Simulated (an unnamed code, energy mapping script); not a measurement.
# Spin model of GdCuN2 from collinear orders

Aim: the exchange couplings of GdCuN2 from the energies of a few collinear orders, and the ordering temperature that they give.

Main program and level: unnamed code; PBEsol with U = 4.8 eV on Cu d and U = 4.8 eV on Gd f, around mean field, atomic projectors, atomic projectors, double counting around the mean field; plane waves, collinear spin, no spin–orbit coupling.

This is a report of a sequence of runs, with most program output left out.

## Step 1: Starting point

Symmetry: Amm2, No. 38, orthorhombic system. The conventional cell has a = 3.608 Å, b = 4.273 Å, c = 6.886 Å, α = 90.00°, β = 90.00°, γ = 90.00°. Nearest to Gd lie 8 N at 2.51 to 3.11 Å and 6 Cu at 2.97 to 3.02 Å. Nearest to Cu lie 4 N at 2.01 to 2.15 Å. Nearest to N lie 1 N at 1.43 Å and 2 Cu at 2.01 to 2.15 Å and 4 Gd at 2.51 to 3.11 Å. invented: TbFeC2 (Amm2) with Cu for Fe, Gd for Tb, N for C. Farther neighbours and most contacts between anions are not listed.

As a file:

```cif
data_structure
_symmetry_space_group_name_H-M 'Amm2'
_symmetry_Int_Tables_number 38
_cell_length_a 3.6077
_cell_length_b 4.2727
_cell_length_c 6.8855
_cell_angle_alpha 90.000
_cell_angle_beta 90.000
_cell_angle_gamma 90.000
_cell_volume 106.14
loop_
_atom_site_label
_atom_site_type_symbol
_atom_site_symmetry_multiplicity
_atom_site_Wyckoff_symbol
_atom_site_fract_x
_atom_site_fract_y
_atom_site_fract_z
_atom_site_occupancy
Gd1 Gd 2 a 0.00000 0.50000 0.53472 1
Cu1 Cu 2 b 0.50000 0.50000 0.88722 1
N1 N 4 e 0.50000 0.33232 0.18153 1
```

This cell was built for the study (invented: TbFeC2 (Amm2) with Cu for Fe, Gd for Tb, N for C), not taken from an experiment; the compound need not form in this structure.

The cell was relaxed beforehand in the unnamed code under PBE with U = 6 eV on Cu d and U = 6 eV on Gd f, ortho-atomic projectors, from parallel moments.

The U corrects the self-interaction that lets semilocal functionals spread d and f electrons too far. Its value here is typed, not computed. Double counting around the mean field suits weakly correlated, itinerant shells better than the localised limit. Settings are also changed on purpose: atomic projectors, double counting around the mean field.

## Step 2: A run to fix the orbital filling

A corrected shell can settle in several orbital fillings. One parallel run, with an occupation width a fifth wider than the orders use, therefore is to supply the occupation matrices. All orders start from them.

input.yaml

```yaml
crystal:
  lattice:
    - [3.607706668, 0.0, 0.0]
    - [0.0, 2.136366784, 3.442770583]
    - [0.0, -2.136366784, 3.442770583]
  atoms:
    - { symbol: Gd, position: [0.0, 0.034717703, 0.034717703], spin: 7.0 }
    - { symbol: Cu, position: [0.5, 0.38722167, 0.38722167] }
    - { symbol: "N", position: [0.5, 0.513846251, 0.849214286] }
    - { symbol: "N", position: [0.5, 0.849214286, 0.513846251] }
magnetization:
  spin_polarized: true
kpoints:
  mp_grid: { grid: [10, 10, 10] }
hamiltonian:
  xc: pbesol
  hubbard:
    sites:
      - { species: Cu, l: d, u_eff: 4.8 }
      - { species: Gd, l: f, u_eff: 4.8 }
    double_counting: amf
    projectors: atomic
scf:
  occupations: { method: fermi_dirac, width: 0.06 }
output:
  eigenvalues: true
```

The run is started by

```console
dft run input.yaml --threads 4 --pin off --max-ram 8192MiB --backend cpu --events-out ev --progress --plain --runs-dir out
```

It took 71 s on 4 threads of Arm Neoverse V1, shared host; peak memory 0.93 GiB; 4.5 min of CPU time.

This step gave:

```yaml
final_state: ferromagnetic
electrons_in_the_corrected_shells: 7.251, 9.749 e
largest_moment: 6.768 μB
```

## Step 3: Parallel start in cell A (8 atoms)

The parallel order is the zero of energy for this cell and mesh.

input.yaml

```yaml
crystal:
  lattice:
    - [0.0, 4.272733568, 0.0]
    - [-3.607706668, 2.136366784, -3.442770583]
    - [-3.607706668, 2.136366784, 3.442770583]
  atoms:
    - { symbol: Gd, position: [0.5, 0.465282297, 0.534717703], spin: 7.0 }
    - { symbol: Gd, position: [0.0, 0.965282297, 0.034717703], spin: 7.0 }
    - { symbol: Cu, position: [0.75, 0.86277833, 0.63722167] }
    - { symbol: Cu, position: [0.25, 0.36277833, 0.13722167] }
    - { symbol: "N", position: [0.582315982, 0.568469732, 0.931530268] }
    - { symbol: "N", position: [0.082315982, 0.068469732, 0.431530269] }
    - { symbol: "N", position: [0.917684018, 0.568469731, 0.931530268] }
    - { symbol: "N", position: [0.417684018, 0.068469732, 0.431530269] }
magnetization:
  spin_polarized: true
kpoints:
  mp_grid: { grid: [10, 10, 10] }
hamiltonian:
  xc: pbesol
  hubbard:
    sites:
      - { species: Cu, l: d, u_eff: 4.8 }
      - { species: Gd, l: f, u_eff: 4.8 }
      - { site: 0, l: f, u_eff: 4.8, starting_ns: [{ spin: up, occupation_matrix: gd1_major }, { spin: down, occupation_matrix: gd1_minor }] }
      - { site: 1, l: f, u_eff: 4.8, starting_ns: [{ spin: up, occupation_matrix: gd1_major }, { spin: down, occupation_matrix: gd1_minor }] }
      - { site: 2, l: d, u_eff: 4.8, starting_ns: [{ spin: up, occupation_matrix: cu2_major }, { spin: down, occupation_matrix: cu2_minor }] }
      - { site: 3, l: d, u_eff: 4.8, starting_ns: [{ spin: up, occupation_matrix: cu2_major }, { spin: down, occupation_matrix: cu2_minor }] }
    double_counting: amf
    projectors: atomic
    occupation_matrices:
      gd1_major:
        matrix:
          - [0.999, 0.0, 0.0, 0.0, 0.0, 0.0, 0.0]
          - [0.0, 0.999, 0.0, 0.0, 0.0, 0.0, 0.0]
          - [0.0, 0.0, 0.999, 0.0, 0.0, 0.0, 0.0]
          - [0.0, 0.0, 0.0, 0.999, 0.0, 0.0, 0.0]
          - [0.0, 0.0, 0.0, 0.0, 0.999, 0.0, 0.0]
          - [0.0, 0.0, 0.0, 0.0, 0.0, 0.999, 0.0]
          - [0.0, 0.0, 0.0, 0.0, 0.0, 0.0, 0.999]
      gd1_minor:
        matrix:
          - [0.029, 0.0, 0.0, 0.002, 0.0, 0.0, 0.0]
          - [0.0, 0.027, 0.0, 0.0, 0.0, -0.001, 0.0]
          - [0.0, 0.0, 0.015, 0.0, 0.0, 0.0, -0.007]
          - [0.002, 0.0, 0.0, 0.011, 0.0, 0.0, 0.0]
          - [0.0, 0.0, 0.0, 0.0, 0.118, 0.0, 0.0]
          - [0.0, -0.001, 0.0, 0.0, 0.0, 0.021, 0.0]
          - [0.0, 0.0, -0.007, 0.0, 0.0, 0.0, 0.034]
      cu2_major:
        matrix:
          - [0.973, 0.0, 0.0, 0.006, 0.0]
          - [0.0, 0.99, 0.0, 0.0, 0.0]
          - [0.0, 0.0, 0.949, 0.0, 0.0]
          - [0.006, 0.0, 0.0, 0.973, 0.0]
          - [0.0, 0.0, 0.0, 0.0, 0.992]
      cu2_minor:
        matrix:
          - [0.972, 0.0, 0.0, 0.007, 0.0]
          - [0.0, 0.988, 0.0, 0.0, 0.0]
          - [0.0, 0.0, 0.951, 0.0, 0.0]
          - [0.007, 0.0, 0.0, 0.972, 0.0]
          - [0.0, 0.0, 0.0, 0.0, 0.99]
scf:
  occupations: { method: fermi_dirac, width: 0.05 }
output:
  eigenvalues: true
```

The job ended after 3.3 min (4 threads; peak memory 2 GiB).

Spin moment in the sphere by atom:

```csv
atom,spin moment in the sphere (μB)
Gd1,6.77
Gd2,6.77
Cu3,0.01
Cu4,0.01
N5,0.00
N6,0.00
N7,0.00
N8,0.00
```

The run ends ferromagnetic.

## Step 4: Run 2 (compensated +−; cell A, 8 atoms)

This order reverses 2 of the 2 neighbours at 3.61 Å, 4 of the 4 neighbours at 4.05 Å and 0 of the 2 neighbours at 4.27 Å, counted for an average magnetic atom.

Edit input.yaml of step 3 so:

```diff
@@ -7,3 +7,3 @@
     - { symbol: Gd, position: [0.5, 0.465282297, 0.534717703], spin: 7.0 }
-    - { symbol: Gd, position: [0.0, 0.965282297, 0.034717703], spin: 7.0 }
+    - { symbol: Gd, position: [0.0, 0.965282297, 0.034717703], spin: -7.0 }
     - { symbol: Cu, position: [0.75, 0.86277833, 0.63722167] }
@@ -25,3 +25,3 @@
       - { site: 0, l: f, u_eff: 4.8, starting_ns: [{ spin: up, occupation_matrix: gd1_major }, { spin: down, occupation_matrix: gd1_minor }] }
-      - { site: 1, l: f, u_eff: 4.8, starting_ns: [{ spin: up, occupation_matrix: gd1_major }, { spin: down, occupation_matrix: gd1_minor }] }
+      - { site: 1, l: f, u_eff: 4.8, starting_ns: [{ spin: up, occupation_matrix: gd1_minor }, { spin: down, occupation_matrix: gd1_major }] }
       - { site: 2, l: d, u_eff: 4.8, starting_ns: [{ spin: up, occupation_matrix: cu2_major }, { spin: down, occupation_matrix: cu2_minor }] }
```

Run time: 3.5 min. Hardware: 4 threads; peak memory 2.1 GiB.

Spin moment in the sphere by atom:

```csv
atom,spin moment in the sphere (μB)
Gd1,6.77
Gd2,-6.77
Cu3,0.00
Cu4,0.00
N5,0.00
N6,0.00
N7,0.00
N8,0.00
```

The run ends antiferromagnetic, 5.52 meV a magnetic atom below the parallel order of its cell, a difference that unlike orbital or electronic states can set, not exchange alone (energies taken at zero occupation width, not the printed F).

## Step 5: Order 3: parallel, cell B of 8 atoms

The parallel order again, as the reference for this cell.

This run holds the same structure in another cell (a 4.273 → 4.052 Å, b 5.425 → 4.052 Å, c 5.425 → 7.215 Å, α 78.8 → 90.0°, β 66.8 → 90.0°, γ 66.8 → 116.4°).

Edit input.yaml of step 4 so:

```diff
@@ -2,14 +2,14 @@
   lattice:
-    - [0.0, 4.272733568, 0.0]
-    - [-3.607706668, 2.136366784, -3.442770583]
-    - [-3.607706668, 2.136366784, 3.442770583]
+    - [0.0, 2.136366784, 3.442770583]
+    - [0.0, 2.136366784, -3.442770583]
+    - [-7.215413336, 0.0, 0.0]
   atoms:
-    - { symbol: Gd, position: [0.5, 0.465282297, 0.534717703], spin: 7.0 }
-    - { symbol: Gd, position: [0.0, 0.965282297, 0.034717703], spin: -7.0 }
-    - { symbol: Cu, position: [0.75, 0.86277833, 0.63722167] }
-    - { symbol: Cu, position: [0.25, 0.36277833, 0.13722167] }
-    - { symbol: "N", position: [0.582315982, 0.568469732, 0.931530268] }
-    - { symbol: "N", position: [0.082315982, 0.068469732, 0.431530269] }
-    - { symbol: "N", position: [0.917684018, 0.568469731, 0.931530268] }
-    - { symbol: "N", position: [0.417684018, 0.068469732, 0.431530269] }
+    - { symbol: Gd, position: [0.034717703, 0.965282297, 0.5], spin: 7.0 }
+    - { symbol: Gd, position: [0.034717703, 0.965282297, 0.0], spin: 7.0 }
+    - { symbol: Cu, position: [0.38722167, 0.61277833, 0.25] }
+    - { symbol: Cu, position: [0.38722167, 0.61277833, 0.75] }
+    - { symbol: "N", position: [0.513846251, 0.150785714, 0.25] }
+    - { symbol: "N", position: [0.513846251, 0.150785714, 0.75] }
+    - { symbol: "N", position: [0.849214286, 0.486153749, 0.25] }
+    - { symbol: "N", position: [0.849214286, 0.486153749, 0.75] }
 magnetization:
@@ -17,3 +17,3 @@
 kpoints:
-  mp_grid: { grid: [10, 10, 10] }
+  mp_grid: { grid: [10, 10, 5] }
 hamiltonian:
@@ -25,3 +25,3 @@
       - { site: 0, l: f, u_eff: 4.8, starting_ns: [{ spin: up, occupation_matrix: gd1_major }, { spin: down, occupation_matrix: gd1_minor }] }
-      - { site: 1, l: f, u_eff: 4.8, starting_ns: [{ spin: up, occupation_matrix: gd1_minor }, { spin: down, occupation_matrix: gd1_major }] }
+      - { site: 1, l: f, u_eff: 4.8, starting_ns: [{ spin: up, occupation_matrix: gd1_major }, { spin: down, occupation_matrix: gd1_minor }] }
       - { site: 2, l: d, u_eff: 4.8, starting_ns: [{ spin: up, occupation_matrix: cu2_major }, { spin: down, occupation_matrix: cu2_minor }] }
```

Elapsed: 1.8 min, on 4 threads; peak memory 1.3 GiB.

The run ends ferromagnetic. For each magnetic atom its energy differs from the parallel run of the first cell by 0.56 meV, an error that one common reference would have brought in.

## Step 6: Compensated +− start in cell B (8 atoms)

This order reverses 2 of the 2 neighbours at 3.61 Å, 0 of the 4 neighbours at 4.05 Å and 0 of the 2 neighbours at 4.27 Å, counted for an average magnetic atom.

Edit input.yaml of step 5 so:

```diff
@@ -7,3 +7,3 @@
     - { symbol: Gd, position: [0.034717703, 0.965282297, 0.5], spin: 7.0 }
-    - { symbol: Gd, position: [0.034717703, 0.965282297, 0.0], spin: 7.0 }
+    - { symbol: Gd, position: [0.034717703, 0.965282297, 0.0], spin: -7.0 }
     - { symbol: Cu, position: [0.38722167, 0.61277833, 0.25] }
@@ -25,3 +25,3 @@
       - { site: 0, l: f, u_eff: 4.8, starting_ns: [{ spin: up, occupation_matrix: gd1_major }, { spin: down, occupation_matrix: gd1_minor }] }
-      - { site: 1, l: f, u_eff: 4.8, starting_ns: [{ spin: up, occupation_matrix: gd1_major }, { spin: down, occupation_matrix: gd1_minor }] }
+      - { site: 1, l: f, u_eff: 4.8, starting_ns: [{ spin: up, occupation_matrix: gd1_minor }, { spin: down, occupation_matrix: gd1_major }] }
       - { site: 2, l: d, u_eff: 4.8, starting_ns: [{ spin: up, occupation_matrix: cu2_major }, { spin: down, occupation_matrix: cu2_minor }] }
```

Run time: 6.3 min. Hardware: 4 threads; peak memory 1.3 GiB.

The run ends ferrimagnetic, 323.09 meV a magnetic atom below the parallel order of its cell, a difference that unlike orbital or electronic states can set, not exchange alone (energies taken at zero occupation width, not the printed F).

## Step 7: Order 5: parallel, cell C of 8 atoms

This run holds the same structure in another cell (a 4.052 → 3.608 Å, c 7.215 → 7.275 Å, α 90.0 → 93.6°, γ 116.4 → 90.0°).

Edit input.yaml of step 6 so:

```diff
@@ -2,14 +2,14 @@
   lattice:
+    - [3.607706668, 0.0, 0.0]
     - [0.0, 2.136366784, 3.442770583]
-    - [0.0, 2.136366784, -3.442770583]
-    - [-7.215413336, 0.0, 0.0]
+    - [0.0, -6.409100352, 3.442770583]
   atoms:
-    - { symbol: Gd, position: [0.034717703, 0.965282297, 0.5], spin: 7.0 }
-    - { symbol: Gd, position: [0.034717703, 0.965282297, 0.0], spin: -7.0 }
-    - { symbol: Cu, position: [0.38722167, 0.61277833, 0.25] }
-    - { symbol: Cu, position: [0.38722167, 0.61277833, 0.75] }
-    - { symbol: "N", position: [0.513846251, 0.150785714, 0.25] }
-    - { symbol: "N", position: [0.513846251, 0.150785714, 0.75] }
-    - { symbol: "N", position: [0.849214286, 0.486153749, 0.25] }
-    - { symbol: "N", position: [0.849214286, 0.486153749, 0.75] }
+    - { symbol: Gd, position: [0.0, 0.052076555, 0.017358852], spin: 7.0 }
+    - { symbol: Gd, position: [0.0, 0.552076554, 0.517358852], spin: 7.0 }
+    - { symbol: Cu, position: [0.5, 0.580832505, 0.193610835] }
+    - { symbol: Cu, position: [0.5, 0.080832505, 0.693610835] }
+    - { symbol: "N", position: [0.5, 0.938453394, 0.424607143] }
+    - { symbol: "N", position: [0.5, 0.438453394, 0.924607143] }
+    - { symbol: "N", position: [0.5, 0.106137412, 0.256923126] }
+    - { symbol: "N", position: [0.5, 0.606137412, 0.756923126] }
 magnetization:
@@ -17,3 +17,3 @@
 kpoints:
-  mp_grid: { grid: [10, 10, 5] }
+  mp_grid: { grid: [10, 9, 5] }
 hamiltonian:
@@ -25,3 +25,3 @@
       - { site: 0, l: f, u_eff: 4.8, starting_ns: [{ spin: up, occupation_matrix: gd1_major }, { spin: down, occupation_matrix: gd1_minor }] }
-      - { site: 1, l: f, u_eff: 4.8, starting_ns: [{ spin: up, occupation_matrix: gd1_minor }, { spin: down, occupation_matrix: gd1_major }] }
+      - { site: 1, l: f, u_eff: 4.8, starting_ns: [{ spin: up, occupation_matrix: gd1_major }, { spin: down, occupation_matrix: gd1_minor }] }
       - { site: 2, l: d, u_eff: 4.8, starting_ns: [{ spin: up, occupation_matrix: cu2_major }, { spin: down, occupation_matrix: cu2_minor }] }
```

Wall time 2.8 min (4 threads); peak memory 1.7 GiB; 11 min of CPU time.

The run ends ferromagnetic. For each magnetic atom its energy differs from the parallel run of the first cell by 0.06 meV, an error that one common reference would have brought in.

## Step 8: Order 6: compensated +−, cell C of 8 atoms

This order reverses 0 of the 2 neighbours at 3.61 Å, 2 of the 4 neighbours at 4.05 Å and 2 of the 2 neighbours at 4.27 Å, counted for an average magnetic atom.

Edit input.yaml of step 7 so:

```diff
@@ -7,3 +7,3 @@
     - { symbol: Gd, position: [0.0, 0.052076555, 0.017358852], spin: 7.0 }
-    - { symbol: Gd, position: [0.0, 0.552076554, 0.517358852], spin: 7.0 }
+    - { symbol: Gd, position: [0.0, 0.552076554, 0.517358852], spin: -7.0 }
     - { symbol: Cu, position: [0.5, 0.580832505, 0.193610835] }
@@ -25,3 +25,3 @@
       - { site: 0, l: f, u_eff: 4.8, starting_ns: [{ spin: up, occupation_matrix: gd1_major }, { spin: down, occupation_matrix: gd1_minor }] }
-      - { site: 1, l: f, u_eff: 4.8, starting_ns: [{ spin: up, occupation_matrix: gd1_major }, { spin: down, occupation_matrix: gd1_minor }] }
+      - { site: 1, l: f, u_eff: 4.8, starting_ns: [{ spin: up, occupation_matrix: gd1_minor }, { spin: down, occupation_matrix: gd1_major }] }
       - { site: 2, l: d, u_eff: 4.8, starting_ns: [{ spin: up, occupation_matrix: cu2_major }, { spin: down, occupation_matrix: cu2_minor }] }
```

It took 3.4 min on 4 threads; peak memory 1.8 GiB.

The run ends antiferromagnetic, 8.16 meV a magnetic atom below the parallel order of its cell, a difference that unlike orbital or electronic states can set, not exchange alone (energies taken at zero occupation width, not the printed F).

## Step 9: Parallel start in cell D (8 atoms)

A new cell needs its own zero of energy.

This run holds the same structure in another cell (b 4.052 → 4.273 Å, c 7.275 → 6.886 Å, α 93.6 → 90.0°).

Edit input.yaml of step 8 so:

```diff
@@ -3,13 +3,13 @@
     - [3.607706668, 0.0, 0.0]
-    - [0.0, 2.136366784, 3.442770583]
-    - [0.0, -6.409100352, 3.442770583]
+    - [0.0, -4.272733568, 0.0]
+    - [0.0, 0.0, -6.885541166]
   atoms:
-    - { symbol: Gd, position: [0.0, 0.052076555, 0.017358852], spin: 7.0 }
-    - { symbol: Gd, position: [0.0, 0.552076554, 0.517358852], spin: -7.0 }
-    - { symbol: Cu, position: [0.5, 0.580832505, 0.193610835] }
-    - { symbol: Cu, position: [0.5, 0.080832505, 0.693610835] }
-    - { symbol: "N", position: [0.5, 0.938453394, 0.424607143] }
-    - { symbol: "N", position: [0.5, 0.438453394, 0.924607143] }
-    - { symbol: "N", position: [0.5, 0.106137412, 0.256923126] }
-    - { symbol: "N", position: [0.5, 0.606137412, 0.756923126] }
+    - { symbol: Gd, position: [0.0, 0.5, 0.465282297], spin: 7.0 }
+    - { symbol: Gd, position: [0.0, 0.0, 0.965282297], spin: 7.0 }
+    - { symbol: Cu, position: [0.5, 0.5, 0.11277833] }
+    - { symbol: Cu, position: [0.5, 0.0, 0.61277833] }
+    - { symbol: "N", position: [0.5, 0.667684018, 0.818469731] }
+    - { symbol: "N", position: [0.5, 0.167684018, 0.318469732] }
+    - { symbol: "N", position: [0.5, 0.332315982, 0.818469731] }
+    - { symbol: "N", position: [0.5, 0.832315982, 0.318469732] }
 magnetization:
@@ -17,3 +17,3 @@
 kpoints:
-  mp_grid: { grid: [10, 9, 5] }
+  mp_grid: { grid: [10, 9, 6] }
 hamiltonian:
@@ -25,3 +25,3 @@
       - { site: 0, l: f, u_eff: 4.8, starting_ns: [{ spin: up, occupation_matrix: gd1_major }, { spin: down, occupation_matrix: gd1_minor }] }
-      - { site: 1, l: f, u_eff: 4.8, starting_ns: [{ spin: up, occupation_matrix: gd1_minor }, { spin: down, occupation_matrix: gd1_major }] }
+      - { site: 1, l: f, u_eff: 4.8, starting_ns: [{ spin: up, occupation_matrix: gd1_major }, { spin: down, occupation_matrix: gd1_minor }] }
       - { site: 2, l: d, u_eff: 4.8, starting_ns: [{ spin: up, occupation_matrix: cu2_major }, { spin: down, occupation_matrix: cu2_minor }] }
```

It took 2.3 min on 4 threads; peak memory 1.5 GiB.

The run ends ferromagnetic. For each magnetic atom its energy differs from the parallel run of the first cell by -0.33 meV, an error that one common reference would have brought in.

## Step 10: Order 8: compensated +−, cell D of 8 atoms

This order reverses 0 of the 2 neighbours at 3.61 Å, 4 of the 4 neighbours at 4.05 Å and 0 of the 2 neighbours at 4.27 Å, counted for an average magnetic atom.

Edit input.yaml of step 9 so:

```diff
@@ -7,3 +7,3 @@
     - { symbol: Gd, position: [0.0, 0.5, 0.465282297], spin: 7.0 }
-    - { symbol: Gd, position: [0.0, 0.0, 0.965282297], spin: 7.0 }
+    - { symbol: Gd, position: [0.0, 0.0, 0.965282297], spin: -7.0 }
     - { symbol: Cu, position: [0.5, 0.5, 0.11277833] }
@@ -25,3 +25,3 @@
       - { site: 0, l: f, u_eff: 4.8, starting_ns: [{ spin: up, occupation_matrix: gd1_major }, { spin: down, occupation_matrix: gd1_minor }] }
-      - { site: 1, l: f, u_eff: 4.8, starting_ns: [{ spin: up, occupation_matrix: gd1_major }, { spin: down, occupation_matrix: gd1_minor }] }
+      - { site: 1, l: f, u_eff: 4.8, starting_ns: [{ spin: up, occupation_matrix: gd1_minor }, { spin: down, occupation_matrix: gd1_major }] }
       - { site: 2, l: d, u_eff: 4.8, starting_ns: [{ spin: up, occupation_matrix: cu2_major }, { spin: down, occupation_matrix: cu2_minor }] }
```

Wall time 2.5 min (4 threads); peak memory 1.6 GiB; 9.7 min of CPU time.

The run ends antiferromagnetic, 5.89 meV a magnetic atom below the parallel order of its cell, a difference that unlike orbital or electronic states can set, not exchange alone (energies taken at zero occupation width, not the printed F).

[end of part 1 of 2]

[Logs and program files are shortened in this print: banners, set-up blocks, solver, clock and traceback lines can be left out without a mark of their own.]

[Logs are printed without paths, hosts, clocks, repeated set-up lines and the standing remarks that a program may print on its own settings, such as how far it seeks lower states.]

[Hosts, paths, dates, database ids (printed as entryN), source tags and the programs' standing remarks are cut or masked in the printed files.]

[Where a cell is said to come from a database of computed structures, the database is the Materials Project.]
